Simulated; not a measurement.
**Monolayer T-MgI2: surface electronic structure**

Aim: the bands that angle-resolved photoemission would see on monolayer T-MgI2, and the vacuum level.

Main program and level: unnamed code; DFT, PBEsol, plane-wave PAW, default files, scalar-relativistic, in the first sound run; inputs show where later runs differ.

Most raw output is cut from this account.

The database entry behind the starting cell has ideal inner coordinates that were not refined, so it need not match the best structure at ambient conditions.

### 1. Set-up

It takes space group P-3m1 (No. 164, trigonal). The conventional cell has a = 4.140 Å, b = 4.140 Å, c = 6.880 Å, α = 90.00°, β = 90.00°, γ = 120.00°. Nearest to I lie 3 Mg at 2.94 Å. Nearest to Mg lie 6 I at 2.94 Å. Farther neighbours and most contacts between anions are not listed.

As a file:

```cif
data_structure
_symmetry_space_group_name_H-M 'P-3m1'
_symmetry_Int_Tables_number 164
_cell_length_a 4.1400
_cell_length_b 4.1400
_cell_length_c 6.8800
_cell_angle_alpha 90.000
_cell_angle_beta 90.000
_cell_angle_gamma 120.000
_cell_volume 102.12
loop_
_atom_site_label
_atom_site_type_symbol
_atom_site_symmetry_multiplicity
_atom_site_Wyckoff_symbol
_atom_site_fract_x
_atom_site_fract_y
_atom_site_fract_z
_atom_site_occupancy
I1 I 2 d 0.66667 0.33333 0.75000 1
Mg1 Mg 1 a 0.00000 0.00000 0.00000 1
```

### 2. The crystal that the slab is cut from

The crystal itself, as given and without relaxation, is the reference for what the surface changes.

input.yaml

```yaml
crystal:
  lattice:
    - [4.14, 0.0, 0.0]
    - [-2.07, 3.5853451717, 0.0]
    - [0.0, 0.0, 6.88]
  atoms:
    - { symbol: I, position: [0.6666666667, 0.3333333333, 0.75] }
    - { symbol: I, position: [0.3333333333, 0.6666666667, 0.25] }
    - { symbol: Mg, position: [0.0, 0.0, 0.0] }
kpoints:
  mp_grid: { grid: [12, 12, 4] }
scf:
  occupations: { method: fermi_dirac, width: 0.02 }
  n_extra_bands: 12
hamiltonian:
  xc: pbesol
  pseudopotentials: { kind: paw }
output:
  forces: true
  stress: true
  efg: { contact_densities: true }
  dos:
    projected: true
    de: 0.05
    e_range: [-30, 12]
    nscf_kmesh: { grid: [12, 12, 6] }
```

On the command line:

```
dft run input.yaml --threads 2 --pin off --max-ram 4096MiB --backend cpu --events-out ev --progress --plain --runs-dir out
```

It took 14 s on 2 threads of Arm Neoverse V2, shared host; peak memory 0.51 GiB; 27 s of CPU time.

Numbers from this step:

```yaml
free_energy: -16779.8094 eV
fermi_energy: 6.586 eV
symmetry_operations: 12
pressure: -0.8144 GPa
gap_on_the_k_mesh: 3.436 eV
zero_of_energy: valence-band maximum
share_of_occupied_states_in_no_projected_shell: 0.0146 of the occupied states in the window
```

The DOS has structure finer than the step of the table below, so its rows give means over 1 eV, whole bins alone (the curve runs from -13.6 to 10.5 eV). Peaks (eV: height): total -11.2: 9.73, -3.3: 4.63, -0.6: 8.19, 6.8: 5.47; I 5p -3.3: 3.41, -0.6: 8.06; I 5s -11.2: 9.63; Mg 3s -11.9: 0.228, -3.3: 1.08, 4.3: 1.09; Mg 3p* 6.3: 3.70, 6.8: 5.27, 7.2: 4.66, 8.9: 3.75.

* holds the states left over by the projection beside any projected weight of its own. Table of DOS by E, zero at the valence-band maximum; means over each step; values in states/eV/cell:

```csv
E (eV),total,I 5p,I 5s,Mg 3s,Mg 3p*
-13,0,0,0,0,0
-12,1.00,0.0100,0.888,0.103,7.6e-4
-11,3.00,0.0183,2.94,0.0365,0.00464
-10,0,0,0,0,0
-9,0,0,0,0,0
-8,0,0,0,0,0
-7,0,0,0,0,0
-6,0,0,0,0,0
-5,0,0,0,0,0
-4,0.206,0.156,0.00298,0.0461,0.00115
-3,2.99,2.47,0.0723,0.403,0.0410
-2,2.48,2.37,0.0112,0.0310,0.0673
-1,4.76,4.63,0.0109,0.0237,0.0977
0,1.57,1.55,0.00141,0.00149,0.0207
1,0,0,0,0,0
2,0,0,0,0,0
3,0.0272,0.00596,4.0e-4,0.0163,0.00457
4,1.61,0.391,0.0354,0.851,0.336
5,1.29,0.113,0.0220,0.213,0.944
6,3.00,0.0863,0.00635,0.0785,2.83
7,3.74,0.0934,0.00307,0.0529,3.59
8,1.93,0.0264,0.00145,0.0250,1.88
9,2.78,0.0213,0.00157,0.0369,2.72
10,2.47,0.0143,8.9e-4,0.0262,2.43
```

This run's widths, added to any smearing of the DOS itself: Gaussian 0.6 eV, Lorentzian 0.1 eV plus 0.03 an eV of depth. Table of intensity by binding energy, zero at the valence-band maximum; values in % of the maximum within 13 eV:

```csv
binding energy (eV),21.2 eV,150 eV,1486.7 eV,2984.3 eV,8047.8 eV
-1,1.23,0.856,1.28,1.29,0.900
0,30.1,19.1,30.1,30.1,20.5
1,88.3,56.5,88.5,88.5,60.3
2,50.4,33.1,50.8,50.8,34.7
3,47.3,37.9,50.5,50.2,34.8
4,5.75,5.06,6.30,6.25,4.35
5,0.796,0.837,1.02,1.04,0.794
6,0.377,0.598,0.653,0.687,0.584
7,0.227,0.647,0.631,0.684,0.640
8,0.153,0.926,0.830,0.921,0.921
9,0.111,1.76,1.50,1.69,1.76
10,0.0843,5.64,4.70,5.33,5.64
11,-,70.0,58.0,65.9,70.2
12,-,37.8,30.8,34.9,37.1
13,-,4.07,3.35,3.80,4.02
```

The spectra weight each projected shell by its atomic cross section (Dirac–Hartree–Slater) and angular factor, for unpolarised light with the analyser at 90° from the beam. Broadening, on top of any smearing of the DOS itself: a Gaussian of 0.6 eV and a Lorentzian of 0.1 eV plus 0.03 times the binding energy (full widths), Fermi edge at 300 K. Curves are cut 10 eV under the photon energy, above any shell that the free atom's threshold puts out of reach, or at the lower edge of the window: 10.2 eV at 21.2 eV, 13.6 eV at 150 eV, 13.6 eV at 1486.7 eV, 13.6 eV at 2984.3 eV and 13.6 eV at 8047.8 eV. Dipole terms alone, which is rough above 3 keV; no background, satellites or final-state effects.

How the area divides among the shells (%):

```csv
shell,21.2 eV,150 eV,1486.7 eV,2984.3 eV,8047.8 eV
I 5s,0.0,45.1,31.4,34.4,45.3
I 5p,99.7,50.4,67.6,64.9,54.3
Mg 3s,0.3,3.9,1.0,0.7,0.4
```

Cross sections used, in Mb an electron:

```csv
shell,21.2 eV,150 eV,1486.7 eV,2984.3 eV,8047.8 eV
I 5s,-,0.030,9.6e-4,2.7e-4,3.8e-5
I 5p,1.9,0.016,7.5e-4,1.9e-4,1.8e-5
Mg 3s,0.12,0.016,1.8e-4,3.1e-5,2.0e-6
```

### 3. Relaxation

System of this step: MgI2. The cell holds 3 atoms: 2 I and 1 Mg. Cell: a = 4.140 Å, b = 4.140 Å, c = 18.440 Å, α = 90.0°, β = 90.0°, γ = 120.0°. It derives from MgI2. How the cell was made: sheets cut from a layered crystal; 1 sheet. Regions: L1, 1 atom (1 I); L2, 1 atom (1 Mg); L3, 1 atom (1 I). Vacuum lies along c.

The cut or typed positions aren't at rest, and spectra shift with geometry, so the relaxation comes first. A dispersion term is on.

input.yaml

```yaml
crystal:
  lattice:
    - [4.14, 0.0, 0.0]
    - [-2.07, 3.585345172, 0.0]
    - [0.0, 0.0, 18.44]
  atoms:
    - { symbol: I, position: [0.333333333, 0.666666667, 0.593275488] }
    - { symbol: Mg, position: [0.0, 0.0, 0.5] }
    - { symbol: I, position: [0.666666667, 0.333333333, 0.406724512] }
kpoints:
  mp_grid: { grid: [6, 6, 1] }
scf:
  occupations: { method: fermi_dirac, width: 0.02 }
  n_extra_bands: 8
hamiltonian:
  xc: pbesol
  pseudopotentials: { kind: paw }
  dispersion: d3bj
output:
  forces: true
  write_potential: true
  volumetric_format: []
relax:
  f_tol: 0.03
  max_steps: 45
  cell: { fix: [c, alpha, beta] }
```

Elapsed: 8.5 s, on 2 threads; peak memory 0.48 GiB.

The steps of the relaxation:

```csv
step,energy less that of the first step (eV),largest force component (eV/Å),pressure (GPa),volume (Å³)
1,0.0000,0.3110,-0.61,273.71
2,-0.0207,0.1682,0.04,270.85
3,-0.0297,0.0025,-0.08,267.83
4,-0.0309,0.0089,-0.03,265.34
5*,-0.0305,0.0089,-0.03,265.34
```

Relaxation steps marked * repeat the geometry before them on a plane-wave basis chosen anew for their cell, so energy and pressure can jump there.

Forces are held to the 12 operations that the run works with; a distortion that breaks them can't arise in this run.

```csv
cell as run,before,after,change
a (Å),4.140,4.076,-1.5 %
b (Å),4.140,4.076,-1.5 %
```

The atoms that moved most (Å, along periodic axes as changes of fractional coordinates times the final cell, across vacuum about the mean position):

```csv
atom,dx,dy,dz,length
I1,0.000,0.000,-0.041,0.041
I3,0.000,0.000,0.041,0.041
```

Final coordinates:

```xyz
3
Lattice="4.0762 0.0000 0.0000 -2.0381 3.5301 0.0000 0.0000 0.0000 18.4400" Properties=species:S:1:pos:R:3
I     0.0000    2.3534   10.8994
Mg    0.0000    0.0000    9.2200
I     2.0381    1.1767    7.5406
```

Numbers from this step:

```yaml
free_energy: -16780.3952 eV
fermi_energy: -0.2035 eV
pressure: -0.02758 GPa
gap_on_the_k_mesh: 3.587 eV
ionisation_potential_upper_face: 6.280 eV
upper_vacuum_level_less_the_lowest_empty_level_kohn_sham_affinity: 2.693 eV
ionisation_potential_lower_face: 6.280 eV
```

The relaxation ends with a largest force component of 0.0089 eV/Å.

(Part 1 of 3 ends here.)

[Logs are printed without paths, hosts, clocks, repeated set-up lines and the standing remarks that a program may print on its own settings, such as how far it seeks lower states.]

[Hosts, paths, dates, database ids (printed as entryN), source tags and the programs' standing remarks are cut or masked in the printed files.]

[Maps of the electrostatic potential energy from the program leave out the sawtooth potential of an applied field or a dipole correction, so their vacuum need not be flat; work functions include it.]
